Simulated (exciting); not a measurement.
# Core excitons at the O K edge of AlBO3, part 2 of 3

Aim: the O K absorption edge of AlBO3 with the electron–hole interaction treated explicitly, and what each term of the kernel does.

exciting sodium; X-ray absorption, core-level Bethe-Salpeter equation, exchange and statically screened direct term, Tamm-Dancoff, all-electron LAPW+lo LDA.

So far. Step 3 (A richer basis for the empty states): Against the first ground state the total energy moves by -6 meV an atom and the gap by 0.00 eV.

## 4. Screening, kernels and BSE for O atom 3

The absorber has 1 B at 1.38 Å (terminal, site symmetry 2).

File input.xml:

```
<input>
  <title>AlBO3</title>
  <structure speciespath="." autormt="false" epslat="1.0e-5">
    <crystal>
      <basevect>4.2176797368 2.4350785314 8.6580951928</basevect>
      <basevect>-4.2176797368 2.4350785314 8.6580951928</basevect>
      <basevect>0.0000000000 -4.8701570628 8.6580951928</basevect>
    </crystal>
    <species speciesfile="Al.xml" rmt="1.833">
      <atom coord="0.5000000000 0.5000000000 0.5000000000"/>
      <atom coord="0.0000000000 0.0000000000 0.0000000000"/>
    </species>
    <species speciesfile="O.xml" rmt="1.264">
      <atom coord="0.4409800000 0.7500000000 0.0590200000"/>
      <atom coord="0.7500000000 0.0590200000 0.4409800000"/>
      <atom coord="0.0590200000 0.4409800000 0.7500000000"/>
      <atom coord="0.5590200000 0.2500000000 0.9409800000"/>
      <atom coord="0.2500000000 0.9409800000 0.5590200000"/>
      <atom coord="0.9409800000 0.5590200000 0.2500000000"/>
    </species>
    <species speciesfile="B.xml" rmt="1.264">
      <atom coord="0.7500000000 0.7500000000 0.7500000000"/>
      <atom coord="0.2500000000 0.2500000000 0.2500000000"/>
    </species>
  </structure>
  <groundstate do="skip" xctype="LDA_PW" ngridk="3 3 3" rgkmax="6.5" gmaxvr="14" nempty="8" swidth="0.001" maxscl="100" epsengy="1e-5"/>
  <xs xstype="BSE" ngridk="3 3 3" ngridq="3 3 3" vkloff="0.097 0.273 0.493" rgkmax="6.5" nempty="32" gqmax="3" lmaxapwwf="5" lmaxemat="2" broad="0.01654" tevout="true">
    <energywindow intv="18.149 19.766" points="439"/>
    <screening screentype="full" nempty="55"/>
    <BSE xas="true" xasspecies="2" xasatom="1" xasedge="K" bsetype="singlet" nstlxas="1 28"/>
    <qpointset>
      <qpoint>0 0 0</qpoint>
    </qpointset>
    <plan>
      <doonly task="xsgeneigvec"/>
      <doonly task="writepmatxs"/>
      <doonly task="scrgeneigvec"/>
      <doonly task="scrwritepmat"/>
      <doonly task="screen"/>
      <doonly task="scrcoulint"/>
      <doonly task="exccoulint"/>
    </plan>
  </xs>
</input>
```

File input.xml for the last start (plan only):

```
  <plan>
    <doonly task="bse"/>
  </plan>
```

Started as:

```console
> OMP_NUM_THREADS=1 mpirun -n 4 exciting
> OMP_NUM_THREADS=4 exciting
```

Numbers of over 12 decimals in the logs are rounded to 6 here.

The log of the run:

```text
| EXCITING SODIUM started for task xsgeneigvec ( 301)                          =
One-shot GS runs for BSE calculations
One-shot GS runs for k+qmt/2 grids
Info(xsgeneigvec): Generating eigenvectors for Q-point      1
Info(xsgeneigvec): Generation of eigenvectors finished
| EXCITING SODIUM started for task writepmatxs ( 320)                          =
Info(writepmatxs): Momentum matrix elements finished
| EXCITING SODIUM started for task scrgeneigvec ( 401)                         =
One-shot GS runs for BSE calculations
One-shot GS runs for k+qmt/2 grids
Info(xsgeneigvec): Generating eigenvectors for Q-point      1
Using screening GS parameters.
Info(xsgeneigvec): Generation of eigenvectors finished
| EXCITING SODIUM started for task scrwritepmat ( 420)                         =
Info(writepmatxs): Momentum matrix elements finished
Info(scrwritepmat): Momentum matrix elements for screening finished
| EXCITING SODIUM started for task screen ( 430)                               =
Info(screenlauncher): Calculating screening for unshifted q-grid.
Info(screenlauncher): Number of q points:       6
Info(screenlauncher): lowest (partially)  unoccupied state:     31
Info(screenlauncher): highest (partially) occupied state  :     30
Info(screenlauncher): number of occupied states considered:   30
Info(screenlauncher): number of unoccupied states considered:   56
Info(screenlauncher): Starting loop over q-points
Info(screenlauncher): Screening for unshifted q-grid finished
Info(screenlauncher): Screening finished
| EXCITING SODIUM started for task scrcoulint ( 440)                           =
Info(scrcoulintlauncher): Setting up screened Coulomb interaction matrix W.
Info(scrcoulintlauncher): Using momentum transfer vectors from list :   1 to  1
Info(scrcoulintlauncher): Calculating screened Coulomb interaction matrix W
Info(scrcoulintlauncher): Momentum transfer list index: iqmt=  1
Info(scrcoulintlauncher): Momentum transfer: vqmtl=   0.000   0.000   0.000
Info(scrcoulintlauncher): Calculating RR block of W
Info(scrcoulint): Inspecting occupations...
Info(setranges_modxs): Number of non-reduced k-points:       27
Info(setranges_modxs): Number of states considered:       63
Info(setranges_modxs): Number of (partially) occupied states:        2
Info(setranges_modxs): Highest (partially) occupied states:       30
Info(setranges_modxs): Number of (partially) unoccupied states:       33
Info(setranges_modxs): Lowest (partially) unoccupied states:       31
Info(scrcoulint): Selecting transitions...
Info(select_transitions): Inspecting transitions in the  band interval:
  lowest occupied state:   1
  highest occupied state:   2
  lowest unoccupied state:  31
  highest unoccupied state:  58
  Opening gap with a scissor of:      0.000/H      0.000/eV
Info(select_transitions): Number of participating transitions:    1512
Info(scrcoulint): Size of file SCCLI will be about     0.017664 GB
Info(scrcoulint): Using q-grid
Info(scrcoulint): Number of reduced q-points:      6
Info(scrcoulint): Number of non-reduced q-points:     27
Info(scrcoulint): Calculating W(G1,G2,qr) fourier coefficients
Info(scrcoulint): Calculating W matrix elements
Info(scrcoulintlauncher): Screened coulomb interaction finished for iqmt=   1
| EXCITING SODIUM started for task exccoulint ( 441)                           =
Info(exccoulintlauncher): Setting up exchange interaction matrix V.
Info(exccoulintlauncher): Using momentum transfer vectors from list :   1 to  1
Info(exccoulintlauncher):Calculating exchange interaction matrix V
Info(exccoulintlauncher): Momentum transfer list index: iqmt=  1
Info(exccoulintlauncher): Momentum transfer: vqmtl=   0.000   0.000   0.000
Info(exccoulintlauncher): Calculating RR block of V
Info(exccoulint): Inspecting occupations...
Info(setranges_modxs): Number of non-reduced k-points:       27
Info(setranges_modxs): Number of states considered:       63
Info(setranges_modxs): Number of (partially) occupied states:        2
Info(setranges_modxs): Highest (partially) occupied states:       30
Info(setranges_modxs): Number of (partially) unoccupied states:       33
Info(setranges_modxs): Lowest (partially) unoccupied states:       31
Info(exccoulint): Selecting transitions...
Info(select_transitions): Inspecting transitions in the  band interval:
  lowest occupied state:   1
  highest occupied state:   2
  lowest unoccupied state:  31
  highest unoccupied state:  58
  Opening gap with a scissor of:      0.000/H      0.000/eV
Info(select_transitions): Number of participating transitions:    1512
Info(exccoulint): Size of file EXCLI will be about     0.017664 GB
Info(exccoulint): Generating plane wave matrix elements for momentum transfer iqmt=   1
  Timing (in seconds)	   :     189.538
Info(exccoulint): Generating V matrix elements
Info(exccoulint): Zeroing Coulomb potential at G+qmt index:  1
Info(exccoulintlauncher): Exchange interaction finished for iqmt=   1
| EXCITING SODIUM started for task bse ( 445)                                  =
Info(bselauncher): Init time:    0.549281
Info(bselauncher): Setting up and diagonalizing BSE Hamiltonian.
Info(bselauncher): Using momentum transfer vectors from list :   1 to  1
Info(bselauncher): Distributing qmt-points over   1 processes.
Info(bselauncher): BSE type: singlet
Info(bselauncher): Momentum transfer list index: iqmt=  1
Info(bselauncher): Momentum transfer: vqmtl=   0.000   0.000   0.000
Info(bse): Inspecting occupations...
Info(setranges_modxs): Number of non-reduced k-points:       27
Info(setranges_modxs): Number of states considered:       63
Info(setranges_modxs): Number of (partially) occupied states:        2
Info(setranges_modxs): Highest (partially) occupied states:       30
Info(setranges_modxs): Number of (partially) unoccupied states:       33
Info(setranges_modxs): Lowest (partially) unoccupied states:       31
Info(select_transitions): Inspecting transitions in the  band interval:
  lowest occupied state:   1
  highest occupied state:   2
  lowest unoccupied state:  31
  highest unoccupied state:  58
  Opening gap with a scissor of:      0.000/H      0.000/eV
Info(select_transitions): Number of participating transitions:    1512
Info(bse): Selecting transitions...
Info(bse):bsegap (eV):   505.932608
Info(bse): Assembling BSE matrix
  RR/RA blocks of global BSE-Hamiltonian:
  Size of the Hamiltonian:    1512
  Number of k-points:      27
  Distributing matrix to   1 processes
  Local matrix shape   1512 x  1512
Info(bse): max local RAM needed for BSE matrices ~     0.034066 GB
Info(setup_bse_block): Setting up RR part of hamiltonian
Info(setup_bse_block): Singlet spin state
Info(bse): Diagonalizing RR Hamiltonian (TDA)
Info(bse): Invoking Lapack routine ZHEEVR
      1512 eigen solutions found in the interval:
         i1=       1 i2=    1512
Info(bse): Writing excition energies and oscillator strengths to text file.
Info(makespectrum_dist): Making spectrum using formula for coupling with time reversed AR basis.
Info(makespectrum_dist): Using formalism for vanishing momentum transfer.
Info(writederived): Writing quantities derived from the macroscopic dielectric function.
Info(bselauncher): Spectrum finished for iqmt=  1
Info(bselauncher): All done for BSE type singlet
```

Elapsed: 14 min, on 4 MPI ranks of Arm Neoverse V1, shared host.

Wall time by task: xsgeneigvec 35 s, writepmatxs 7.7 s, scrgeneigvec 36 s, scrwritepmat 7.8 s, screen 4.9 min, scrcoulint 4.6 min, exccoulint 3.3 min, bse 2.9 s.

The O K spectrum of O atom 3 (energy from the Kohn–Sham onset, core level to the lowest empty state found on the meshes used, 505.86 eV; the ground-state mesh sets it, and the shifted mesh has its lowest transition 0.07 eV above it; Im ε scaled to the maximum of the singlet run; cut below the end of the band set):

| E (eV) | isotropic | ε ⊥ c | ε ∥ c |
| --- | --- | --- | --- |
| -6.0 | 0.02 | 0.01 | 0.03 |
| -5.5 | 0.02 | 0.01 | 0.04 |
| -5.0 | 0.03 | 0.02 | 0.05 |
| -4.5 | 0.04 | 0.02 | 0.07 |
| -4.0 | 0.05 | 0.02 | 0.10 |
| -3.5 | 0.08 | 0.03 | 0.17 |
| -3.0 | 0.14 | 0.03 | 0.36 |
| -2.5 | 0.36 | 0.05 | 0.98 |
| -2.0 | 0.45 | 0.06 | 1.21 |
| -1.5 | 0.23 | 0.08 | 0.51 |
| -1.0 | 0.22 | 0.15 | 0.38 |
| -0.5 | 0.31 | 0.26 | 0.42 |
| 0.0 | 0.39 | 0.36 | 0.45 |
| 0.5 | 0.48 | 0.47 | 0.52 |
| 1.0 | 0.63 | 0.62 | 0.66 |
| 1.5 | 0.88 | 0.86 | 0.93 |
| 2.0 | 0.97 | 0.96 | 0.99 |
| 2.5 | 0.84 | 0.90 | 0.71 |
| 3.0 | 0.79 | 0.89 | 0.58 |
| 3.5 | 0.72 | 0.85 | 0.47 |
| 4.0 | 0.68 | 0.84 | 0.37 |
| 4.5 | 0.76 | 0.95 | 0.37 |
| 5.0 | 0.82 | 1.00 | 0.47 |
| 5.5 | 0.83 | 0.99 | 0.51 |
| 6.0 | 0.76 | 0.88 | 0.53 |
| 6.5 | 0.72 | 0.82 | 0.51 |
| 7.0 | 0.63 | 0.70 | 0.49 |
| 7.5 | 0.53 | 0.58 | 0.43 |
| 8.0 | 0.43 | 0.48 | 0.33 |
| 8.5 | 0.36 | 0.42 | 0.24 |
| 9.0 | 0.33 | 0.39 | 0.21 |
| 9.5 | 0.28 | 0.32 | 0.19 |
| 10.0 | 0.23 | 0.27 | 0.15 |
| 10.5 | 0.21 | 0.26 | 0.12 |
| 11.0 | 0.20 | 0.25 | 0.09 |
| 11.5 | 0.17 | 0.22 | 0.07 |
| 12.0 | 0.14 | 0.18 | 0.07 |
| 12.5 | 0.12 | 0.14 | 0.06 |
| 13.0 | 0.10 | 0.13 | 0.06 |
| 13.5 | 0.11 | 0.13 | 0.08 |
| 14.0 | 0.10 | 0.11 | 0.08 |

Maxima (height): -2.2 eV (0.51), 1.8 eV (1.00) and 5.4 eV (0.83).

The Hamiltonian has 1512 rows. The lowest groups of eigenvalues and the brightest ones, on the scale above (the program counts from the shifted mesh's onset, 0.07 eV higher). Core spinors bring spin-forbidden partners, so dark means forbidden by spin or by symmetry, and the shifted mesh splits states that symmetry would keep together:

| energy (eV) | states within 10 meV | relative strength |
| --- | --- | --- |
| -2.227 | 1 | dark |
| -2.192 | 1 | 1.00 |
| -0.817 | 2 | 0.036 |
| -0.758 | 2 | 0.083 |
| -0.547 | 2 | 0.010 |
| -0.509 | 2 | 0.047 |
| 1.383 | 2 | 0.18 |
| 1.486 | 2 | 0.21 |
| 1.715 | 2 | 0.25 |
| 1.773 | 1 | 0.53 |
| 1.890 | 2 | 0.25 |
| 2.057 | 2 | 0.21 |

## 5. Independent particles

Changes to input.xml since step 4:

```diff
@@ -29,3 +29,3 @@
     <screening screentype="full" nempty="55"/>
-    <BSE xas="true" xasspecies="2" xasatom="1" xasedge="K" bsetype="singlet" nstlxas="1 28"/>
+    <BSE xas="true" xasspecies="2" xasatom="1" xasedge="K" bsetype="IP" nstlxas="1 28"/>
     <qpointset>
@@ -34,9 +34,3 @@
     <plan>
-      <doonly task="xsgeneigvec"/>
-      <doonly task="writepmatxs"/>
-      <doonly task="scrgeneigvec"/>
-      <doonly task="scrwritepmat"/>
-      <doonly task="screen"/>
-      <doonly task="scrcoulint"/>
-      <doonly task="exccoulint"/>
+      <doonly task="bse"/>
     </plan>
```

Started as:

```console
> OMP_NUM_THREADS=4 exciting
```

The log of the run:

```text
| EXCITING SODIUM started for task bse ( 445)                                  =
Info(bselauncher): Init time:    0.552033
Info(bselauncher): Setting up and diagonalizing BSE Hamiltonian.
Info(bselauncher): Using momentum transfer vectors from list :   1 to  1
Info(bselauncher): Distributing qmt-points over   1 processes.
Info(bselauncher): BSE type: IP
Info(bselauncher): Momentum transfer list index: iqmt=  1
Info(bselauncher): Momentum transfer: vqmtl=   0.000   0.000   0.000
Info(bse): Inspecting occupations...
Info(setranges_modxs): Number of non-reduced k-points:       27
[...]
highest unoccupied state:  58
  Opening gap with a scissor of:      0.000/H      0.000/eV
Info(select_transitions): Number of participating transitions:    1512
Info(bse): Selecting transitions...
Info(bse):bsegap (eV):   505.932608
Info(bse): IP requested, nothing much to do
Info(bse): Writing excition energies and oscillator strengths to text file.
Info(makespectrum_dist): Making spectrum using formula for coupling with time reversed AR basis.
Info(makespectrum_dist): Using formalism for vanishing momentum transfer.
Info(writederived): Writing quantities derived from the macroscopic dielectric function.
Info(bselauncher): Spectrum finished for iqmt=  1
Info(bselauncher): All done for BSE type IP
```

The job ended after 1.5 s (4 threads).

Maxima (height): 1.4 eV (0.27), 4.7 eV (0.48) and 9.0 eV (1.07). The spectrum differs from the singlet run by 82 % r.m.s. Moving the earlier curve by +6.4 eV leaves 28 %. The highest maximum lies at 9.0 eV (1.07), against 1.8 eV (1.00).

## 6. Exchange alone

Changes to input.xml since step 5:

```diff
@@ -29,3 +29,3 @@
     <screening screentype="full" nempty="55"/>
-    <BSE xas="true" xasspecies="2" xasatom="1" xasedge="K" bsetype="IP" nstlxas="1 28"/>
+    <BSE xas="true" xasspecies="2" xasatom="1" xasedge="K" bsetype="RPA" nstlxas="1 28"/>
     <qpointset>
```

Started as:

```console
> OMP_NUM_THREADS=4 exciting
```

The log of the run:

```text
| EXCITING SODIUM started for task bse ( 445)                                  =
Info(bselauncher): Init time:    0.551579
Info(bselauncher): Setting up and diagonalizing BSE Hamiltonian.
Info(bselauncher): Using momentum transfer vectors from list :   1 to  1
Info(bselauncher): Distributing qmt-points over   1 processes.
Info(bselauncher): BSE type: RPA
Info(bselauncher): Momentum transfer list index: iqmt=  1
Info(bselauncher): Momentum transfer: vqmtl=   0.000   0.000   0.000
Info(bse): Inspecting occupations...
Info(setranges_modxs): Number of non-reduced k-points:       27
[...]
Info(setup_bse_block): Setting up RR part of hamiltonian
Info(setup_bse_block): Using RPA approximation
Info(bse): Diagonalizing RR Hamiltonian (TDA)
Info(bse): Invoking Lapack routine ZHEEVR
      1512 eigen solutions found in the interval:
         i1=       1 i2=    1512
Info(bse): Writing excition energies and oscillator strengths to text file.
Info(makespectrum_dist): Making spectrum using formula for coupling with time reversed AR basis.
Info(makespectrum_dist): Using formalism for vanishing momentum transfer.
Info(writederived): Writing quantities derived from the macroscopic dielectric function.
Info(bselauncher): Spectrum finished for iqmt=  1
Info(bselauncher): All done for BSE type RPA
```

It took 4.5 s on 4 threads.

Maxima (height): 1.4 eV (0.26), 4.7 eV (0.46) and 9.1 eV (1.08). Against the independent-particle run the r.m.s. difference is 3 %.

## 7. Direct term alone

Changes to input.xml since step 6:

```diff
@@ -29,3 +29,3 @@
     <screening screentype="full" nempty="55"/>
-    <BSE xas="true" xasspecies="2" xasatom="1" xasedge="K" bsetype="RPA" nstlxas="1 28"/>
+    <BSE xas="true" xasspecies="2" xasatom="1" xasedge="K" bsetype="triplet" nstlxas="1 28"/>
     <qpointset>
```

Started as:

```console
> OMP_NUM_THREADS=4 exciting
```

The log of the run:

```text
| EXCITING SODIUM started for task bse ( 445)                                  =
Info(bselauncher): Init time:    0.555723
Info(bselauncher): Setting up and diagonalizing BSE Hamiltonian.
Info(bselauncher): Using momentum transfer vectors from list :   1 to  1
Info(bselauncher): Distributing qmt-points over   1 processes.
Info(bselauncher): BSE type: triplet
Info(bselauncher): Momentum transfer list index: iqmt=  1
Info(bselauncher): Momentum transfer: vqmtl=   0.000   0.000   0.000
Info(bse): Inspecting occupations...
[...]
Info(setup_bse_block): Setting up RR part of hamiltonian
Info(setup_bse_block): Triplet spin state
Info(bse): Diagonalizing RR Hamiltonian (TDA)
Info(bse): Invoking Lapack routine ZHEEVR
      1512 eigen solutions found in the interval:
         i1=       1 i2=    1512
Info(bse): Writing excition energies and oscillator strengths to text file.
Info(makespectrum_dist): Making spectrum using formula for coupling with time reversed AR basis.
Info(makespectrum_dist): Using formalism for vanishing momentum transfer.
Info(writederived): Writing quantities derived from the macroscopic dielectric function.
Info(bselauncher): Spectrum finished for iqmt=  1
Info(bselauncher): All done for BSE type triplet
```

Run time: 4.5 s. Hardware: 4 threads.

Maxima (height): -2.2 eV (0.53), 1.8 eV (1.03) and 5.3 eV (0.82). The spectrum differs from the singlet run by 4 % r.m.s.

## 8. Local-field cutoff

Changed against the first singlet run: cutoff of the kernels (bohr⁻¹) from 3 to 2.

Changes to input.xml since step 7:

```diff
@@ -26,6 +26,6 @@
   <groundstate do="skip" xctype="LDA_PW" ngridk="3 3 3" rgkmax="6.5" gmaxvr="14" nempty="8" swidth="0.001" maxscl="100" epsengy="1e-5"/>
-  <xs xstype="BSE" ngridk="3 3 3" ngridq="3 3 3" vkloff="0.097 0.273 0.493" rgkmax="6.5" nempty="32" gqmax="3" lmaxapwwf="5" lmaxemat="2" broad="0.01654" tevout="true">
+  <xs xstype="BSE" ngridk="3 3 3" ngridq="3 3 3" vkloff="0.097 0.273 0.493" rgkmax="6.5" nempty="32" gqmax="2" lmaxapwwf="5" lmaxemat="2" broad="0.01654" tevout="true">
     <energywindow intv="18.149 19.766" points="439"/>
     <screening screentype="full" nempty="55"/>
-    <BSE xas="true" xasspecies="2" xasatom="1" xasedge="K" bsetype="triplet" nstlxas="1 28"/>
+    <BSE xas="true" xasspecies="2" xasatom="1" xasedge="K" bsetype="singlet" nstlxas="1 28"/>
     <qpointset>
@@ -34,3 +34,6 @@
     <plan>
-      <doonly task="bse"/>
+      <doonly task="xsgeneigvec"/>
+      <doonly task="screen"/>
+      <doonly task="scrcoulint"/>
+      <doonly task="exccoulint"/>
     </plan>
```

File input.xml for the last start (plan only):

```
  <plan>
    <doonly task="bse"/>
  </plan>
```

Started as:

```console
> OMP_NUM_THREADS=1 mpirun -n 4 exciting
> OMP_NUM_THREADS=4 exciting
```

The log of the run:

```text
| EXCITING SODIUM started for task xsgeneigvec ( 301)                          =
One-shot GS runs for BSE calculations
One-shot GS runs for k+qmt/2 grids
Info(xsgeneigvec): Generating eigenvectors for Q-point      1
Info(xsgeneigvec): Generation of eigenvectors finished
| EXCITING SODIUM started for task screen ( 430)                               =
Info(screenlauncher): Calculating screening for unshifted q-grid.
Info(screenlauncher): Number of q points:       6
Info(screenlauncher): lowest (partially)  unoccupied state:     31
[...]
Info(setup_bse_block): Setting up RR part of hamiltonian
Info(setup_bse_block): Singlet spin state
Info(bse): Diagonalizing RR Hamiltonian (TDA)
Info(bse): Invoking Lapack routine ZHEEVR
      1512 eigen solutions found in the interval:
         i1=       1 i2=    1512
Info(bse): Writing excition energies and oscillator strengths to text file.
Info(makespectrum_dist): Making spectrum using formula for coupling with time reversed AR basis.
Info(makespectrum_dist): Using formalism for vanishing momentum transfer.
Info(writederived): Writing quantities derived from the macroscopic dielectric function.
Info(bselauncher): Spectrum finished for iqmt=  1
Info(bselauncher): All done for BSE type singlet
```

Elapsed: 5.2 min, on 4 MPI ranks.

Wall time by task: xsgeneigvec 36 s, screen 1.8 min, scrcoulint 1.7 min, exccoulint 55 s, bse 2.5 s.

These settings are cheaper. The spectrum differs from the singlet run by 8 % r.m.s. The highest maximum lies at 1.9 eV (0.94), against 1.8 eV (1.00). The first bright state moves from -2.19 to -2.15 eV. The kernels miss the short-range part of the Coulomb interaction, its components above their cutoff.

| E (eV) | first run | this run |
| --- | --- | --- |
| -5.0 | 0.03 | 0.03 |
| -4.0 | 0.05 | 0.04 |
| -3.0 | 0.14 | 0.12 |
| -2.0 | 0.45 | 0.43 |
| -1.0 | 0.22 | 0.21 |
| 0.0 | 0.39 | 0.35 |
| 1.0 | 0.63 | 0.55 |
| 2.0 | 0.97 | 0.93 |
| 3.0 | 0.79 | 0.76 |
| 4.0 | 0.68 | 0.67 |
| 5.0 | 0.82 | 0.84 |
| 6.0 | 0.76 | 0.82 |
| 7.0 | 0.63 | 0.71 |
| 8.0 | 0.43 | 0.48 |
| 9.0 | 0.33 | 0.35 |
| 10.0 | 0.23 | 0.25 |
| 11.0 | 0.20 | 0.21 |
| 12.0 | 0.14 | 0.15 |
| 13.0 | 0.10 | 0.11 |
| 14.0 | 0.10 | 0.11 |

(Part 2 of 3 ends here.)

[Banner, clock and machine lines of the logs are left out without a mark of their own.]

[Logs are printed without paths, hosts, clocks, repeated set-up lines and the standing remarks that a program may print on its own settings, such as how far it seeks lower states.]

[Hosts, paths, dates, database ids (printed as entryN), source tags and the programs' standing remarks are cut or masked in the printed files.]
